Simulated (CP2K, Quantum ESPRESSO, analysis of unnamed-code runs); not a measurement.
**LiCl (Fm-3m):H_i (8-fold void), a ladder of methods on one cell (CP2K)**

Question: at which Fermi levels does H_i (8-fold void) in LiCl (Fm-3m) change its charge, and how much of the answer depends on the basis and the functional? The model is a cell of 64 host atoms with 1 H put in.

Program: CP2K 2026.2. Level of theory: CP2K Gaussian and plane waves DFT, PBEsol, SR-DZVP basis, GTH potentials; charged supercells in a uniform background, point-charge correction with alignment at far sites; the defect is named by its starting site, which the atom put in leaves on relaxing, at some charges or all; energies and band edges count from a defect-free reference that was run again at each level. Results are calculated unless marked as measured.

## Step 1: The structure

The cell holds 65 atoms: 32 Li, 32 Cl and 1 H. Its edges and angles: a = 10.168 Å, b = 10.168 Å, c = 10.168 Å, α = 90.0°, β = 90.0°, γ = 90.0°. It derives from LiCl (space group Fm-3m). Nearest the centre at fractional (0.375, 0.375, 0.374): H65 at 0.00 Å, Li19 at 2.20 Å, Cl8 at 2.20 Å, Li34 at 2.20 Å, Cl53 at 2.21 Å, Li12 at 2.21 Å, Cl31 at 2.21 Å, Cl46 at 2.21 Å.

The host's dielectric constants go in as inputs: 3.07 for the electrons alone, 11.73 with the ions, from a response run on this crystal (DFPT, PBEsol, Quantum ESPRESSO) at that run's own cell.

The cell's shortest repeat is 10.2 Å.

The lattice is that of the generated start and is not relaxed at this level, so the cell is under some stress. The defect cells started from host positions that belonged to a slightly different cell and were relaxed from there (far atoms can keep part of that offset, which is not corrected); the defect-free reference was therefore run again, with its atoms relaxed in this cell from the symmetric sites after random displacements of about 0.02 Å, and all energies, band edges, site potentials and the largest displacements by state count from it. The distances above are those of the first positions.

## Step 2: Band edges

Levels are counted from the valence top, which comes from the defect-free supercell, zone centre alone; the energy of the host comes from the defect-free supercell at the defects' own k-points, so that the host's part of the sampling error cancels.

The reference run again (same program, basis, grids and k-point as the defect cells; input and log not shown here) gives a total energy of -19569.830 eV, 0.009 eV below the mismatched cell, a highest filled level at 0.682 eV and a lowest empty one at 6.890 eV on its own zero.

The gap at this level is 6.21 eV.

Test of the sampling: at the zone centre alone the host's energy lies 8 meV an atom above its value on a dense mesh of the primitive cell, both taken in plane waves, close enough for the relaxations.

## Step 3: Relaxing each charge state

Each state starts from the atoms near the defect displaced at random, so that no symmetry of the ideal site is imposed. An odd electron count needs spin polarisation, and the total moment is held fixed to keep the state apart from its neighbours in spin. Charge 0 is shown in full.

Contents of defect.inp:

```
&GLOBAL
  PROJECT defect
  RUN_TYPE GEO_OPT
  PRINT_LEVEL LOW
&END GLOBAL
&FORCE_EVAL
  METHOD QS
  &DFT
    BASIS_SET_FILE_NAME BASIS_MOLOPT
    POTENTIAL_FILE_NAME GTH_POTENTIALS
    UKS T
    MULTIPLICITY 2
    &MGRID
      CUTOFF 500
      REL_CUTOFF 45
      NGRIDS 5
    &END MGRID
    &QS
      METHOD GPW
      EPS_DEFAULT 1.0E-10
      EXTRAPOLATION USE_PREV_P
    &END QS
    &SCF
      SCF_GUESS ATOMIC
      EPS_SCF 1.0E-5
      MAX_SCF 150
      ADDED_MOS 16 16
      CHOLESKY OFF
      EPS_EIGVAL 1.0E-7
      &DIAGONALIZATION ON
        ALGORITHM STANDARD
      &END DIAGONALIZATION
      &MIXING ON
        METHOD BROYDEN_MIXING
        ALPHA 0.2
        BETA 1.5
        NBUFFER 8
      &END MIXING
      &SMEAR ON
        METHOD FERMI_DIRAC
        ELECTRONIC_TEMPERATURE [K] 116.045
        FIXED_MAGNETIC_MOMENT 1
      &END SMEAR
    &END SCF
    &XC
      &XC_FUNCTIONAL
        &GGA_X_PBE_SOL
        &END GGA_X_PBE_SOL
        &GGA_C_PBE_SOL
        &END GGA_C_PBE_SOL
      &END XC_FUNCTIONAL
    &END XC
    &PRINT
      &KPOINTS ON
      &END KPOINTS
      &MULLIKEN ON
        &EACH
          QS_SCF 0
          GEO_OPT 0
          CELL_OPT 0
          MD 0
        &END EACH
        ADD_LAST NUMERIC
      &END MULLIKEN
      &MO ON
        ENERGIES T
        OCCUPATION_NUMBERS T
        &EACH
          QS_SCF 0
          GEO_OPT 0
          CELL_OPT 0
          MD 0
        &END EACH
        ADD_LAST NUMERIC
      &END MO
      &E_DENSITY_CUBE ON
        STRIDE 2 2 2
        &EACH
          QS_SCF 0
          GEO_OPT 0
          CELL_OPT 0
          MD 0
        &END EACH
        ADD_LAST NUMERIC
      &END E_DENSITY_CUBE
      &V_HARTREE_CUBE ON
        STRIDE 2 2 2
        &EACH
          QS_SCF 0
          GEO_OPT 0
          CELL_OPT 0
          MD 0
        &END EACH
        ADD_LAST NUMERIC
      &END V_HARTREE_CUBE
    &END PRINT
  &END DFT
  &SUBSYS
    &CELL
      A 10.1684892000 0.0000000000 0.0000000000
      B 0.0000000000 10.1684892000 0.0000000000
      C 0.0000000000 0.0000000000 10.1684892000
      PERIODIC XYZ
    &END CELL
    &COORD
      Li  -0.0102277375 -0.0077383156 -0.0096362375
      Li  0.0145041524 2.5260002617 2.5819665796
      Li  2.5321345936 -0.0566728025 2.5399273843
      Li  2.5161729306 2.5535301696 0.0246863814
      Cl  -0.0121537375 -0.0048553156 2.5373367625
      Cl  -0.0056787375 2.5427736844 -0.0104212375
      Cl  2.5374242625 -0.0098263156 -0.0085922375
      Cl  2.5731879393 2.5031212493 2.5340039865
      Li  -0.0105817375 -0.0153183156 5.0886337625
      Li  -0.0073687375 2.5364346844 7.6343077625
      Li  2.5339572625 -0.0116773156 7.6322627625
      Li  2.5790472644 2.5304109105 5.1215930122
      Cl  -0.0108247375 -0.0087563156 7.6360807625
      Cl  -0.0174397200 2.5826700865 5.1041243352
      Cl  2.5741321209 0.0093832152 5.1112709851
      Cl  2.5853157118 2.5312932066 7.6035759792
      Li  -0.0073087375 5.0904656844 -0.0063182375
      Li  -0.0128147375 7.6334016844 2.5387007625
      Li  2.5437215972 5.0708860038 2.5920461544
      Li  2.5405082625 7.6344466844 -0.0073902375
      Cl  -0.0377785532 5.1136389914 2.5748596986
      Cl  -0.0066917375 7.6347656844 -0.0083462375
      Cl  2.5788544431 5.0717661442 -0.0324637595
      Cl  2.5131779009 7.6776775516 2.5444614288
      Li  -0.0140113347 5.1133644576 5.0608203636
      Li  -0.0063627375 7.6328126844 7.6346417625
      Li  2.5073743139 5.0512473113 7.6328214956
      Li  2.5176046583 7.6276826811 5.0370585335
      Cl  -0.0072657375 5.0835626844 7.6380887625
      Cl  -0.0082257375 7.6337836844 5.0853777625
      Cl  2.5577616180 5.0403915598 5.0926274032
      Cl  2.5394242625 7.6350326844 7.6357337625
      Li  5.0806142625 -0.0078313156 -0.0089772375
      Li  5.0964187544 2.5152473138 2.4972748926
      Li  7.6283982625 -0.0012783156 2.5379747625
      Li  7.6361452625 2.5456506844 -0.0117152375
      Cl  5.1019817932 -0.0532870431 2.5416160316
      Cl  5.0658380926 2.5130931045 -0.0490082342
      Cl  7.6330522625 -0.0075863156 -0.0106852375
      Cl  7.6463138943 2.5045980873 2.5082616368
      Li  5.0943184886 -0.0385279142 5.1274079161
      Li  5.0619203493 2.5253181086 7.5907491353
      Li  7.6275272625 -0.0091283156 7.6376177625
      Li  7.6341465035 2.5219049239 5.0387278524
      Cl  5.0835692625 -0.0109273156 7.6359517625
      Cl  5.0752010785 2.5539524469 5.1283730312
      Cl  7.6350942625 -0.0087613156 5.0861307625
      Cl  7.6388462625 2.5387186844 7.6349107625
      Li  5.1253333693 5.1203642167 -0.0142967100
      Li  5.1287752927 7.6533499676 2.5249367127
      Li  7.6753543193 5.0688687826 2.5584317480
      Li  7.6316322625 7.6414356844 -0.0068652375
      Cl  5.0622565374 5.1276314228 2.5604656766
      Cl  5.0857902625 7.6370236844 -0.0060942375
      Cl  7.6323872625 5.0941796844 -0.0055182375
      Cl  7.6351832625 7.6385236844 2.5382747625
      Li  5.1342015141 5.1081619547 5.0877476441
      Li  5.0858402625 7.6323866844 7.6344037625
      Li  7.6385542625 5.0882826844 7.6400667625
      Li  7.6336482625 7.6333366844 5.0828207625
      Cl  5.0416108329 5.0955762622 7.6255336558
      Cl  5.0756169403 7.6691375418 5.1227230044
      Cl  7.6813952114 5.0941870699 5.0659764851
      Cl  7.6350022625 7.6347256844 7.6331747625
      H   3.8417140691 3.8520918106 3.8046380277
    &END COORD
    &KIND Li
      BASIS_SET DZVP-MOLOPT-SR-GTH-q3
      POTENTIAL GTH-PBE-q3
    &END KIND
    &KIND Cl
      BASIS_SET DZVP-MOLOPT-SR-GTH-q7
      POTENTIAL GTH-PBE-q7
    &END KIND
    &KIND H
      BASIS_SET DZVP-MOLOPT-SR-GTH-q1
      POTENTIAL GTH-PBE-q1
    &END KIND
    &PRINT
      &ATOMIC_COORDINATES ON
      &END ATOMIC_COORDINATES
      &CELL ON
      &END CELL
    &END PRINT
  &END SUBSYS
  &PRINT
    &FORCES ON
    &END FORCES
  &END PRINT
&END FORCE_EVAL
&MOTION
  &GEO_OPT
    OPTIMIZER BFGS
    MAX_ITER 80
    MAX_FORCE [eV*angstrom^-1] 0.04
    RMS_FORCE [eV*angstrom^-1] 0.04
    MAX_DR 5.0E-2
    RMS_DR 3.0E-2
  &END GEO_OPT
  &PRINT
    &TRAJECTORY ON
    &END TRAJECTORY
    &CELL ON
    &END CELL
    &FORCES ON
    &END FORCES
    &RESTART OFF
    &END RESTART
    &RESTART_HISTORY OFF
    &END RESTART_HISTORY
  &END PRINT
&END MOTION
```

The run is started by

```
$ OMP_NUM_THREADS=1 cp2k.psmp -i defect.inp -o defect.out
```

Numbers of over 12 decimals in the logs are rounded to 6 here.

The program printed:

```text
CP2K| version string:                                       CP2K version 2026.2
 CP2K| Input file name                                                defect.inp

[...]
GLOBAL| Basis set file name                                        BASIS_MOLOPT
 GLOBAL| Potential file name                                      GTH_POTENTIALS
[...]
GLOBAL| Project name                                                     defect
 GLOBAL| Run type                                                        GEO_OPT
[...]
GLOBAL| Total number of message passing processes                             1
 GLOBAL| Number of threads for this process                                    1
[...]
CELL| Volume [angstrom^3]:                                          1051.403201
 CELL| Vector a [angstrom]:      10.168     0.000     0.000   |a| =    10.168489
 CELL| Vector b [angstrom]:       0.000    10.168     0.000   |b| =    10.168489
 CELL| Vector c [angstrom]:       0.000     0.000    10.168   |c| =    10.168489
 CELL| Angle (b,c), alpha [degree]:                                    90.000000
 CELL| Angle (a,c), beta  [degree]:                                    90.000000
 CELL| Angle (a,b), gamma [degree]:                                    90.000000
 CELL| Numerically orthorhombic:                                             YES
 CELL| Periodicity                                                           XYZ

[...]
TOTAL NUMBERS AND MAXIMUM NUMBERS

  Total number of            - Atomic kinds:                                   3
                             - Atoms:                                         65
                             - Shell sets:                                    65
                             - Shells:                                       291
                             - Primitive Cartesian functions:                293
                             - Cartesian basis functions:                    645
                             - Spherical basis functions:                    613

  Maximum angular momentum of- Orbital basis functions:                        2
                             - Local part of the GTH pseudopotential:          6
                             - Non-local part of the GTH pseudopotential:      2

 MODULE QUICKSTEP: ATOMIC COORDINATES IN ANGSTROM

   Atom Kind Element         X             Y             Z       Z(eff)     Mass
[... as in the input ...]

 SCF PARAMETERS         Density guess:                                    ATOMIC
                        --------------------------------------------------------
                        max_scf:                                             150
                        max_scf_history:                                       0
                        max_diis:                                              4
                        --------------------------------------------------------
                        eps_scf:                                        1.00E-05
                        eps_scf_history:                                0.00E+00
                        eps_diis:                                       1.00E-01
                        eps_eigval:                                     1.00E-07
                        --------------------------------------------------------
                        level_shift [a.u.]:                             0.000000
                        added MOs                                        16   16
                        --------------------------------------------------------
                        Mixing method:                            BROYDEN_MIXING
                                                charge density mixing in g-space
                        --------------------------------------------------------
                        Smear method:                                FERMI_DIRAC
                        Electronic temperature [K]:                        116.0
                        Electronic temperature [a.u.]:                  3.67E-04
                        Accuracy threshold:                             1.00E-10
                        Fixed magnetic moment set to:                        1.0
                        --------------------------------------------------------
                        No outer SCF

 BFGS| Use rational function optimization for step estimation:                NO
 BFGS| Use model Hessian for initial guess:                                  YES
 BFGS| Restart Hessian:                                                       NO
 BFGS| Trust radius:                                                       0.472

[...]
***                     STARTING GEOMETRY OPTIMIZATION                      ***
 ***                                   BFGS                                  ***
[...]
Extrapolation method: initial_guess

 Spin 1

 Number of electrons:                                                        161
 Number of occupied orbitals:                                                161
 Number of molecular orbitals:                                               177

 Spin 2

 Number of electrons:                                                        160
 Number of occupied orbitals:                                                160
[...]
***                    GEOMETRY OPTIMIZATION COMPLETED                      ***
[...]
write_final_structure: Optimization converged, writing XYZ file gladly:
  defect-FINAL-1_4.xyz

 write_final_structure: Optimization converged, writing CIF file gladly:
  defect-FINAL-1_4.cif

 write_final_structure: Done!

                    Reevaluating energy at the minimum

 Extrapolation method: previous_p

 Spin 1

 Number of electrons:                                                        161
 Number of occupied orbitals:                                                161
 Number of molecular orbitals:                                               177

 Spin 2

 Number of electrons:                                                        160
 Number of occupied orbitals:                                                160
 Number of molecular orbitals:                                               176

 Number of orbital functions:                                                613
 Number of independent orbital functions:                                    613

 SCF WAVEFUNCTION OPTIMIZATION

  Step     Update method    Convergence         Total energy    Change
  ------------------------------------------------------------------------------
     1 Broy./Diag. 0.20E+00     0.00002051      -719.6358843818 -7.20E+02
     2 Broy./Diag. 0.20E+00     0.00000029      -719.6358712734  1.31E-05

  *** SCF run converged in     2 steps ***

  Electronic density on regular grids:       -320.9999999997        0.0000000003
  Core density on regular grids:              320.9999999635       -0.0000000365
  Total charge density on r-space grids:       -0.0000000363
  Total charge density g-space grids:          -0.0000000363

  Overlap energy of the core charge distribution:               6e-14
  Self energy of the core charge distribution:              -1283.359294
  Core Hamiltonian energy:                                    259.861961
  Hartree energy:                                             454.847928
  Exchange-correlation energy:                               -150.986466
  Electronic entropic energy:                                  -0.000000
  Fermi energy:                                                 0.203885

  Total energy:                                              -719.635871
  Total energy (extrapolated to T->0):                       -719.635871

 MO| ALPHA EIGENVALUES AND OCCUPATION NUMBERS
 MO|
 MO|  Index      Eigenvalue [a.u.]        Eigenvalue [eV]             Occupation
 [... lower levels ...]
 MO|    152               0.016023               0.436000               1.000000
 MO|    153               0.016042               0.436515               1.000000
 MO|    154               0.016080               0.437562               1.000000
 MO|    155               0.016308               0.443767               1.000000
 MO|    156               0.016400               0.446262               1.000000
 MO|    157               0.016422               0.446867               1.000000
 MO|    158               0.025722               0.699936               1.000000
 MO|    159               0.025752               0.700736               1.000000
 MO|    160               0.025787               0.701687               1.000000
 MO|    161               0.105669               2.875393               1.000000
[...]
MO| Sum:                                                             161.000000
 MO| E(Fermi):            0.245471 a.u.          6.679618 eV
 MO| Band gap:            0.151520 a.u.          4.123073 eV

 MO| BETA EIGENVALUES AND OCCUPATION NUMBERS
 MO|
 MO|  Index      Eigenvalue [a.u.]        Eigenvalue [eV]             Occupation
 [... lower levels ...]
[...]
MO|    172               0.333742               9.081586               0.000000
 MO|    173               0.333788               9.082827               0.000000
 MO|    174               0.333848               9.084453               0.000000
 MO|    175               0.333863               9.084876               0.000000
 MO|    176               0.334096               9.091212               0.000000
 MO| Sum:                                                             160.000000
 MO| E(Fermi):            0.162298 a.u.          4.416365 eV
 MO| Band gap:            0.147939 a.u.          4.025635 eV

  Integrated spin density:                                          1.0000000000
  Integrated absolute spin density:                                 1.0406070652

 The sum of alpha and beta density is written in Cube    file format to the file:

 defect-ELECTRON_DENSITY-1_4.cube

 The spin density is written in Cube    file format to the file:

 defect-SPIN_DENSITY-1_4.cube

 !-----------------------------------------------------------------------------!
                     Mulliken Population Analysis

 #  Atom  Element  Kind  Atomic population (alpha,beta) Net charge  Spin moment
       1     Li       1         1.273361     1.272975     0.453663     0.000386
       2     Li       1         1.270216     1.279915     0.449869    -0.009700
       3     Li       1         1.271395     1.280018     0.448587    -0.008623
       4     Li       1         1.269813     1.279717     0.450470    -0.009904
       5     Cl       2         3.723415     3.722871    -0.446286     0.000544
       6     Cl       2         3.723456     3.723001    -0.446458     0.000455
       7     Cl       2         3.723426     3.722919    -0.446345     0.000506
       8     Cl       2         3.737285     3.678099    -0.415384     0.059186
       9     Li       1         1.280766     1.276503     0.442731     0.004263
      10     Li       1         1.280154     1.275893     0.443953     0.004261
[...]
61     Cl       2         3.724402     3.724624    -0.449026    -0.000222
      62     Cl       2         3.724295     3.724521    -0.448816    -0.000225
      63     Cl       2         3.724384     3.724607    -0.448991    -0.000223
      64     Cl       2         3.724034     3.724120    -0.448154    -0.000086
      65     H        3         0.743887     0.151228     0.104886     0.592659
 # Total charge and spin      161.000000   160.000000    -0.000000     1.000000

 !-----------------------------------------------------------------------------!

 ENERGY| Total FORCE_EVAL ( QS ) energy [hartree]           -719.635871
```

Elapsed: 25 min, on 1 thread of Arm Neoverse V2, shared host; peak memory 3.3 GiB.

The steps and moves of this run count from the displaced start.

[end of part 1 of 2]

[Logs are printed without paths, hosts, clocks, repeated set-up lines and the standing remarks that a program may print on its own settings, such as how far it seeks lower states.]

[Hosts, paths, dates, database ids (printed as entryN), source tags and the programs' standing remarks are cut or masked in the printed files.]

[For some hosts the program warned that the k-mesh of the response run may be too coarse for force constants and the static dielectric constant; such warnings are not shown here.]

[Charge tables in the logs are Mulliken or Hirshfeld populations, whose sizes and signs can differ; where basis functions stand at a vacancy, SIESTA counts their charge against the missing atom's valence.]

[In relaxation paths of CP2K, step 0 can be the structure after the first move, since the trajectory file begins there, and the last row can be the final structure solved once more.]

[This study's Quantum ESPRESSO runs used version 7.5.]
